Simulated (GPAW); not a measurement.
# Core-hole calculation of the Na K edge in NaYS2 (R-3m), part 3 of 3

Aim: the dependence of the Na K near-edge features of NaYS2 (R-3m) on volume.

GPAW 26.7.0; X-ray absorption from dipole matrix elements to empty bands, plane-wave PAW LDA.

So far. Step 4 (Spectrum with FCH, Na atom 4): The hole costs E(hole) − E(ground) = 1070.49 eV, and the lowest empty level of the hole cell on the spectrum's mesh lies at 5.97 eV, which puts the zero at 1076.45 eV. One term is added: -11.92 eV, since the hole is spin-paired here and a spin-polarised one costs that much less in the free atom (computed apart). The photon energy is then 1064.53 eV. The tabulated edge of the element is 1070.8 eV.

## (7) Supercell without a hole, the energy reference

Level of this step: plane-wave PAW DFT, LDA, self-consistent field (GPAW).

The cell changes for the next run, so it gets a reference energy of its own.

The cell differs from the one that the last finished run ended in (a 6.647 → 6.720 Å, b 6.647 → 6.720 Å, c 6.789 → 6.863 Å).

Contents of scf.py:

```python
import numpy as np
from ase import Atoms
from ase.parallel import parprint, paropen
from gpaw import GPAW, PW, FermiDirac, Mixer, MixerDif, setup_paths
from gpaw.test import gen
setup_paths.insert(0, '.')
gen('Na', name='nch1s', xcname='LDA', corehole=(1, 0, 0), write_xml=True)
from gpaw.mpi import world
world.barrier()

atoms = Atoms('Y3S6Na3',
    cell=[[0, 6.7195826, 0],
     [5.81932924, 3.3597913, 0],
     [-1.93977641, -1.11993043, -6.48714574]],
    scaled_positions=[[0, 0.5, 0.5],
     [0.33333333, 0.83333333, 0.5],
     [0.66666667, 0.16666667, 0.5],
     [0, 0.2426, 0.7278],
     [0.33333333, 0.57593333, 0.7278],
     [0.66666667, 0.90926667, 0.7278],
     [0, 0.7574, 0.2722],
     [0.33333333, 0.09073333, 0.2722],
     [0.66666667, 0.42406667, 0.2722],
     [0, 0, 0],
     [0.33333333, 0.33333333, 0],
     [0.66666667, 0.66666667, 0]],
    pbc=True)
atoms.calc = calc = GPAW(legacy_gpaw=True, mode=PW(500), xc='LDA', setups={9: 'nch1s'},
    kpts={'size': (2, 2, 2), 'gamma': True}, occupations=FermiDirac(0.02),
    charge=0, mixer=Mixer(0.1, 5, 50), maxiter=150,
    convergence={'density': 0.0001}, txt='scf.txt')
energy = atoms.get_potential_energy() + calc.get_reference_energy()
ef = calc.get_fermi_level()
out = dict(energy=energy, fermi=ef, forces=atoms.get_forces().tolist())
parprint(f'all-electron energy {energy:.4f} eV, Fermi level {ef:.4f} eV')
ev = np.array([[calc.get_eigenvalues(k, s) for k in range(len(calc.get_ibz_k_points()))] for s in range(calc.get_number_of_spins())])
out['homo'], out['lumo'], out['counts'] = ev[ev < ef].max(), ev[ev > ef].min(), sorted(set((ev < ef).sum((0, 2)).tolist()))
out['filled'] = (ev[:, 0] < ef).sum(1).tolist()
import json
with paropen('out.json', 'w') as f:
    json.dump(out, f)
```

On the command line:

```sh
OMP_NUM_THREADS=1 mpirun -n 2 gpaw python scf.py
```

Numbers of over 12 decimals in the logs are rounded to 6 here.

Output:

```text
Input parameters:
  convergence: {density: 0.0001}
  kpts: {gamma: True,
         size: (2, 2, 2)}
  maxiter: 150
  mixer: {backend: pulay,
          beta: 0.1,
          method: separate,
          nmaxold: 5,
          weight: 50}
  mode: {ecut: 500.0,
         name: pw}
  occupations: {fixmagmom: False,
                name: fermi-dirac,
                width: 0.02}
  setups: {9: nch1s}

Initialize ...

[...]
3s(1) :    -0.103607     0.998378
*s    :     0.896393
2p(6) :    -1.059325     0.124958
3p(0) :    -0.028429     0.994890
*d    :     0.000000
--------------------------------

Diagonalizing with gridspacing h=0.050

state   all-electron     PAW
-------------------------------
3s:      -0.103607    -0.103618
2p:      -1.059325    -1.059594
*d:                    0.024976
*f:                    0.060628
-------------------------------
all-electron energy -354178.4997 eV, Fermi level 4.6297 eV
[key lines of the parts left out:]
Converged after 15 iterations.
Dipole moment: (0.000000, 0.000000, 0.000000) |e|*Ang
Free energy:    -71.211173
Fermi level: 4.62970
```

Elapsed: 36 s, on 2 MPI ranks of Arm Neoverse V2, shared host; peak memory 0.32 GiB.

Reference energy: -354178.500 eV with the cores included.

## (8) Spectrum with FCH, Na atom 4

Shorter bonds are expected to push antibonding states and scattering resonances up, and longer ones down; the cell is scaled to test that.

Changed against the first core-hole run: volume scale from 1 to 0.94.

Contents of xas.py:

```python
import numpy as np
from ase import Atoms
from ase.parallel import parprint, paropen
from gpaw import GPAW, PW, FermiDirac, Mixer, MixerDif, setup_paths
from gpaw.test import gen
setup_paths.insert(0, '.')
gen('Na', name='fch1s', xcname='LDA', corehole=(1, 0, 1), write_xml=True)
from gpaw.mpi import world
world.barrier()

atoms = Atoms('Y3S6Na3',
    cell=[[0, 6.7195826, 0],
     [5.81932924, 3.3597913, 0],
     [-1.93977641, -1.11993043, -6.48714574]],
    scaled_positions=[[0, 0.5, 0.5],
     [0.33333333, 0.83333333, 0.5],
     [0.66666667, 0.16666667, 0.5],
     [0, 0.2426, 0.7278],
     [0.33333333, 0.57593333, 0.7278],
     [0.66666667, 0.90926667, 0.7278],
     [0, 0.7574, 0.2722],
     [0.33333333, 0.09073333, 0.2722],
     [0.66666667, 0.42406667, 0.2722],
     [0, 0, 0],
     [0.33333333, 0.33333333, 0],
     [0.66666667, 0.66666667, 0]],
    pbc=True)
atoms.calc = calc = GPAW(legacy_gpaw=True, mode=PW(500), xc='LDA', setups={9: 'fch1s'},
    kpts={'size': (2, 2, 2), 'gamma': True}, occupations=FermiDirac(0.02),
    charge=0, mixer=Mixer(0.1, 5, 50), maxiter=150,
    convergence={'density': 0.0001}, txt='scf.txt')
energy = atoms.get_potential_energy() + calc.get_reference_energy()
ef = calc.get_fermi_level()
out = dict(energy=energy, fermi=ef, forces=atoms.get_forces().tolist())
parprint(f'all-electron energy {energy:.4f} eV, Fermi level {ef:.4f} eV')
ev = np.array([[calc.get_eigenvalues(k, s) for k in range(len(calc.get_ibz_k_points()))] for s in range(calc.get_number_of_spins())])
out['homo'], out['lumo'], out['counts'] = ev[ev < ef].max(), ev[ev > ef].min(), sorted(set((ev < ef).sum((0, 2)).tolist()))
out['filled'] = (ev[:, 0] < ef).sum(1).tolist()

from ase.units import Ha
from gpaw.xas import dipole_matrix_elements
nb = int(calc.get_number_of_electrons() / 2) + 168
top, nb = nb, nb + 8 + nb // 12
nscf = calc.fixed_density(kpts={'size': (3, 3, 3), 'gamma': True}, nbands=nb,
    convergence={'bands': top, 'eigenstates': 1e-5}, maxiter=60, txt='nscf.txt')
cell = atoms.cell.array
ops = [cell.T @ U.T @ np.linalg.inv(cell.T) for U in nscf.wfs.kd.symmetry.op_scc]
filled = [45]  # bands filled in the ground state, by spin
E = np.arange(-6, 34, 0.1)
fwhm = np.interp(E, [4, 25], [0.9, 3.5])
Y, X, zero, highest = 0, 0, 1e9, 1e9
for spin in range(nscf.get_number_of_spins()):
    wfs = nscf.wfs
    A = dipole_matrix_elements(wfs.setups[9])
    eps = np.zeros((wfs.kd.nibzkpts, nb))
    d = np.zeros((3, A.shape[1], wfs.kd.nibzkpts, nb), complex)
    for kpt in wfs.kpt_u:
        if kpt.s == spin and 9 in kpt.P_ani:
            eps[kpt.k] = kpt.eps_n * Ha
            d[:, :, kpt.k] = (kpt.weight * wfs.nspins / 2) ** 0.5 * np.inner(A, kpt.P_ani[9])
    world.sum(eps)
    world.sum(d)
    T = np.einsum('amkn,bmkn->abkn', d, d.conj()).real
    T = sum(np.einsum('ai,ijkn,bj->abkn', R, T, R) for R in ops) / len(ops)
    empty = np.ones_like(eps, bool) & (np.arange(nb) >= filled[spin])
    zero, highest = min(zero, eps[empty].min()), min(highest, eps[:, top - 1].min())
    lines = [(eps, T, empty)] if spin == 0 else lines + [(eps, T, empty)]
for eps, T, empty in lines:
    f = np.einsum('aakn->akn', T).reshape(3, -1)
    x = eps.ravel() - zero
    w = np.interp(x, E, fwhm) / 2.35482
    g = np.exp(-0.5 * ((E[:, None] - x) / w) ** 2) / (w * (2 * np.pi) ** 0.5)
    Y = Y + (f * empty.ravel()) @ g.T
    X = X + (f * ~empty.ravel()) @ g.T
out.update(E=E.round(2).tolist(), xas=Y.tolist(), xes=X.tolist(), zero=zero, valid=highest - zero, nk=len(eps), nb=nb)
for i in range(0, len(E), 10):
    parprint(f'{E[i]:7.2f}', *(f'{v:10.3e}' for v in Y[:, i]))
import json
with paropen('out.json', 'w') as f:
    json.dump(out, f)
```

On the command line:

```sh
OMP_NUM_THREADS=1 mpirun -n 2 gpaw python xas.py
```

Output:

```text
Input parameters:
  convergence: {density: 0.0001}
  kpts: {gamma: True,
         size: (2, 2, 2)}
  maxiter: 150
  mixer: {backend: pulay,
          beta: 0.1,
          method: separate,
          nmaxold: 5,
          weight: 50}
  mode: {ecut: 500.0,
         name: pw}
  occupations: {fixmagmom: False,
                name: fermi-dirac,
                width: 0.02}
  setups: {9: fch1s}

Initialize ...

[...]
*d    :     0.000000
--------------------------------

Diagonalizing with gridspacing h=0.050

state   all-electron     PAW
-------------------------------
3s:      -0.412699    -0.412767
2p:      -2.078988    -2.079210
*d:                   -0.106617
*f:                   -0.023408
-------------------------------
all-electron energy -353108.7079 eV, Fermi level 5.0290 eV
[...]
32.00  5.817e-06  5.863e-06  5.484e-06
  33.00  5.560e-06  5.563e-06  5.458e-06
[key lines of the parts left out:]
Converged after 14 iterations.
Dipole moment: (0.000000, 0.000000, 0.000000) |e|*Ang
Free energy:    -85.127812
Fermi level: 5.02899
```

Elapsed: 5.1 min, on 2 MPI ranks; peak memory 0.62 GiB; 10 min of CPU time.

```csv
E (eV),first run,this run
-2.0,0.00,0.00
-1.0,0.00,0.00
0.0,0.01,0.01
1.0,0.11,0.08
2.0,0.65,0.46
3.0,2.33,1.79
4.0,1.91,2.27
5.0,1.45,1.64
6.0,1.43,1.29
7.0,1.37,1.28
8.0,1.14,1.22
9.0,0.89,0.99
10.0,0.93,0.96
11.0,0.94,0.98
12.0,0.89,0.96
13.0,0.81,0.85
14.0,0.75,0.80
15.0,0.78,0.77
16.0,0.85,0.83
17.0,0.81,0.87
18.0,0.74,0.79
19.0,0.73,0.71
20.0,0.71,0.70
21.0,0.63,0.68
22.0,0.56,0.61
23.0,0.55,0.54
24.0,0.57,0.53
25.0,0.57,0.55
26.0,0.54,0.56
27.0,0.51,0.53
28.0,0.51,0.50
29.0,0.52,0.48
30.0,0.53,0.49
31.0,0.52,0.51
32.0,0.50,0.51
```

Against the first run the r.m.s. difference is 12 %. A shift of +0.2 eV leaves 6 %. The highest intensity below 16 eV goes from 3.3 eV (2.61) to 3.6 eV (2.60).

The photon energy of the zero moves by -0.22 eV.

## (9) Supercell without a hole, the energy reference

The cell changes for the next run, so it gets a reference energy of its own.

The cell differs from the one that the last finished run ended in (a 6.720 → 7.060 Å, b 6.720 → 7.060 Å, c 6.863 → 7.210 Å).

scf.py: that of step 7 with these lines changed.

```diff
@@ -11,5 +11,5 @@
 atoms = Atoms('Y3S6Na3',
-    cell=[[0, 6.7195826, 0],
-     [5.81932924, 3.3597913, 0],
-     [-1.93977641, -1.11993043, -6.48714574]],
+    cell=[[0, 7.05952009, 0],
+     [6.11372374, 3.52976005, 0],
+     [-2.03790791, -1.17658668, -6.81532446]],
     scaled_positions=[[0, 0.5, 0.5],
```

On the command line:

```sh
OMP_NUM_THREADS=1 mpirun -n 2 gpaw python scf.py
```

Output:

```text
Input parameters:
  convergence: {density: 0.0001}
  kpts: {gamma: True,
         size: (2, 2, 2)}
  maxiter: 150
  mixer: {backend: pulay,
          beta: 0.1,
          method: separate,
          nmaxold: 5,
          weight: 50}
  mode: {ecut: 500.0,
         name: pw}
  occupations: {fixmagmom: False,
                name: fermi-dirac,
                width: 0.02}
  setups: {9: nch1s}

Initialize ...

[...]
3s(1) :    -0.103607     0.998378
*s    :     0.896393
2p(6) :    -1.059325     0.124958
3p(0) :    -0.028429     0.994890
*d    :     0.000000
--------------------------------

Diagonalizing with gridspacing h=0.050

state   all-electron     PAW
-------------------------------
3s:      -0.103607    -0.103618
2p:      -1.059325    -1.059594
*d:                    0.024976
*f:                    0.060628
-------------------------------
all-electron energy -354177.5567 eV, Fermi level 3.5293 eV
[key lines of the parts left out:]
Converged after 15 iterations.
Dipole moment: (-0.000000, -0.000000, -0.000000) |e|*Ang
Free energy:    -70.268124
Fermi level: 3.52930
```

The job ended after 42 s (2 MPI ranks; peak memory 0.35 GiB; 85 s of CPU time).

Reference energy: -354177.557 eV with the cores included.

## (10) Spectrum with FCH, Na atom 4

Shorter bonds are expected to push antibonding states and scattering resonances up, and longer ones down; the cell is scaled to test that.

Changed against the first core-hole run: volume scale from 1 to 1.09.

xas.py: that of step 8 with these lines changed.

```diff
@@ -11,5 +11,5 @@
 atoms = Atoms('Y3S6Na3',
-    cell=[[0, 6.7195826, 0],
-     [5.81932924, 3.3597913, 0],
-     [-1.93977641, -1.11993043, -6.48714574]],
+    cell=[[0, 7.05952009, 0],
+     [6.11372374, 3.52976005, 0],
+     [-2.03790791, -1.17658668, -6.81532446]],
     scaled_positions=[[0, 0.5, 0.5],
@@ -41,5 +41,5 @@
 from gpaw.xas import dipole_matrix_elements
-nb = int(calc.get_number_of_electrons() / 2) + 168
+nb = int(calc.get_number_of_electrons() / 2) + 192
 top, nb = nb, nb + 8 + nb // 12
-nscf = calc.fixed_density(kpts={'size': (3, 3, 3), 'gamma': True}, nbands=nb,
+nscf = calc.fixed_density(kpts={'size': (3, 3, 2), 'gamma': True}, nbands=nb,
     convergence={'bands': top, 'eigenstates': 1e-5}, maxiter=60, txt='nscf.txt')
```

On the command line:

```sh
OMP_NUM_THREADS=1 mpirun -n 2 gpaw python xas.py
```

Output:

```text
Input parameters:
  convergence: {density: 0.0001}
  kpts: {gamma: True,
         size: (2, 2, 2)}
  maxiter: 150
  mixer: {backend: pulay,
          beta: 0.1,
          method: separate,
          nmaxold: 5,
          weight: 50}
  mode: {ecut: 500.0,
         name: pw}
  occupations: {fixmagmom: False,
                name: fermi-dirac,
                width: 0.02}
  setups: {9: fch1s}

Initialize ...

[...]
*d    :     0.000000
--------------------------------

Diagonalizing with gridspacing h=0.050

state   all-electron     PAW
-------------------------------
3s:      -0.412699    -0.412767
2p:      -2.078988    -2.079210
*d:                   -0.106617
*f:                   -0.023408
-------------------------------
all-electron energy -353106.1405 eV, Fermi level 3.5751 eV
[...]
32.00  5.599e-06  5.500e-06  6.455e-06
  33.00  5.021e-06  5.071e-06  6.901e-06
[key lines of the parts left out:]
Converged after 15 iterations.
Dipole moment: (-0.000000, -0.000000, -0.000000) |e|*Ang
Free energy:    -82.560430
Fermi level: 3.57514
```

Elapsed: 5.2 min, on 2 MPI ranks; peak memory 0.66 GiB; 10 min of CPU time.

| E (eV) | first run | this run |
| --- | --- | --- |
| -2.0 | 0.00 | 0.00 |
| -1.0 | 0.00 | 0.00 |
| 0.0 | 0.01 | 0.01 |
| 1.0 | 0.11 | 0.17 |
| 2.0 | 0.65 | 1.11 |
| 3.0 | 2.33 | 2.47 |
| 4.0 | 1.91 | 1.68 |
| 5.0 | 1.45 | 1.68 |
| 6.0 | 1.43 | 1.52 |
| 7.0 | 1.37 | 1.29 |
| 8.0 | 1.14 | 0.89 |
| 9.0 | 0.89 | 0.87 |
| 10.0 | 0.93 | 0.86 |
| 11.0 | 0.94 | 0.90 |
| 12.0 | 0.89 | 0.83 |
| 13.0 | 0.81 | 0.73 |
| 14.0 | 0.75 | 0.72 |
| 15.0 | 0.78 | 0.82 |
| 16.0 | 0.85 | 0.83 |
| 17.0 | 0.81 | 0.79 |
| 18.0 | 0.74 | 0.76 |
| 19.0 | 0.73 | 0.72 |
| 20.0 | 0.71 | 0.64 |
| 21.0 | 0.63 | 0.59 |
| 22.0 | 0.56 | 0.60 |
| 23.0 | 0.55 | 0.62 |
| 24.0 | 0.57 | 0.58 |
| 25.0 | 0.57 | 0.54 |
| 26.0 | 0.54 | 0.52 |
| 27.0 | 0.51 | 0.53 |
| 28.0 | 0.51 | 0.54 |
| 29.0 | 0.52 | 0.53 |
| 30.0 | 0.53 | 0.53 |
| 31.0 | 0.52 | 0.52 |
| 32.0 | 0.50 | 0.51 |

This run also has another mesh (3×3×2 against 3×3×3), so the 17 % r.m.s. difference can't be laid on the changed setting alone. The highest intensity below 16 eV goes from 3.3 eV (2.61) to 2.9 eV (2.49).

The photon energy of the zero moves by +0.31 eV.

## (11) The volumes side by side

```csv
volume,nearest distance (Å),shift of the zero (eV),maximum 1 (eV above own zero),maximum 2 (eV above own zero)
0.91,2.822,-0.34,3.8,17.1
0.94,2.852,-0.22,3.6,16.8
1,2.912,+0.00,3.3,16.1
1.09,2.996,+0.31,2.9,15.6
```

The curves, each shifted by its zero's change so that they share one photon-energy axis, counted from the zero at V × 1:

| E (eV) | V × 0.91 | V × 0.94 | V × 1 | V × 1.09 |
| --- | --- | --- | --- | --- |
| -2.0 | 0.00 | 0.00 | 0.00 | 0.00 |
| -1.0 | 0.00 | 0.00 | 0.00 | 0.00 |
| 0.0 | 0.01 | 0.01 | 0.01 | 0.00 |
| 1.0 | 0.13 | 0.12 | 0.11 | 0.08 |
| 2.0 | 0.67 | 0.66 | 0.65 | 0.65 |
| 3.0 | 2.07 | 2.17 | 2.33 | 2.36 |
| 4.0 | 2.06 | 2.01 | 1.91 | 1.77 |
| 5.0 | 1.57 | 1.52 | 1.45 | 1.69 |
| 6.0 | 1.22 | 1.29 | 1.43 | 1.57 |
| 7.0 | 1.21 | 1.27 | 1.37 | 1.38 |
| 8.0 | 1.20 | 1.19 | 1.14 | 1.00 |
| 9.0 | 0.99 | 0.95 | 0.89 | 0.86 |
| 10.0 | 0.99 | 0.97 | 0.93 | 0.86 |
| 11.0 | 1.00 | 0.98 | 0.94 | 0.90 |
| 12.0 | 0.97 | 0.94 | 0.89 | 0.86 |
| 13.0 | 0.85 | 0.84 | 0.81 | 0.76 |
| 14.0 | 0.81 | 0.79 | 0.75 | 0.71 |
| 15.0 | 0.78 | 0.77 | 0.78 | 0.79 |
| 16.0 | 0.84 | 0.85 | 0.85 | 0.84 |
| 17.0 | 0.88 | 0.86 | 0.81 | 0.80 |
| 18.0 | 0.79 | 0.76 | 0.74 | 0.77 |
| 19.0 | 0.71 | 0.71 | 0.73 | 0.74 |
| 20.0 | 0.69 | 0.70 | 0.71 | 0.67 |
| 21.0 | 0.67 | 0.67 | 0.63 | 0.60 |
| 22.0 | 0.61 | 0.59 | 0.56 | 0.59 |
| 23.0 | 0.54 | 0.53 | 0.55 | 0.62 |
| 24.0 | 0.51 | 0.53 | 0.57 | 0.60 |
| 25.0 | 0.53 | 0.55 | 0.57 | 0.55 |
| 26.0 | 0.55 | 0.55 | 0.54 | 0.52 |
| 27.0 | 0.54 | 0.53 | 0.51 | 0.53 |
| 28.0 | 0.50 | 0.50 | 0.51 | 0.54 |
| 29.0 | 0.47 | 0.48 | 0.52 | 0.54 |
| 30.0 | 0.47 | 0.50 | 0.53 | 0.53 |
| 31.0 | 0.49 | 0.51 | 0.52 | 0.52 |
| 32.0 | 0.50 | 0.51 | 0.50 | 0.52 |

## (12) Summary of results

```yaml
absorber_and_edge: Na K, atom 4 of the ground-state input (counted from 1)
surroundings: 6 S at 2.91 Å (octahedral, site symmetry -3m)
highest_intensity_below_16_ev: 3.3 eV above the zero, height 2.61
photon_energy_of_the_zero_with_the_added_terms: 1064.5 eV (raw 1076.5 eV; LDA puts this hole about 6 eV below PBE, itself good to a few eV)
```

From V × 0.91 to V × 1.09 the nearest distance grows by 0.175 Å and the zero moves by +0.64 eV. Above their own zero, the maxima move from 3.8 to 2.9 eV and from 17.1 to 15.6 eV. The one highest in energy moves most, in the direction that the rule ΔE·R² ≈ constant for scattering resonances gives. The meshes differ between volumes, which adds to the changes. The Na K edge of atom 4, with 6 S at 2.91 Å (octahedral, site symmetry -3m), has its highest intensity of the first 16 eV at 3.3 eV above the zero, near 1068 eV in photon energy (LDA puts this hole about 6 eV below PBE, itself good to a few eV), 2.6 times the mean level of the first 20 eV (Gaussian full width 0.9 eV up to 4 eV, rising linearly to 3.5 eV at 25 eV). At the Na K edge of atom 4 polarisation matters most near 2.7 eV, where the curves differ by 0.8 on this scale. The mesh is coarse (0.37 Å⁻¹ between points), so small maxima may be mesh ripples. Lifetime broadening is put in by hand, and intensities beyond about 20 eV depend on it and on the partial waves; weight that the partial waves miss at high energy is lost. The structure is a published determination, not relaxed.

[Banner, clock and machine lines of the logs are left out without a mark of their own.]

[Logs are printed without paths, hosts, clocks, repeated set-up lines and the standing remarks that a program may print on its own settings, such as how far it seeks lower states.]

[Hosts, paths, dates, database ids (printed as entryN), source tags and the programs' standing remarks are cut or masked in the printed files.]

[Lists of maxima count a maximum above −3 eV only where it reaches 4 % of the highest in the window and stands out from its surroundings by 2 % of it (1.5 % where it reaches 55 %); shoulders and weaker maxima are passed over, and of the rest the first, up to two pre-edge ones and the few strongest are named.]
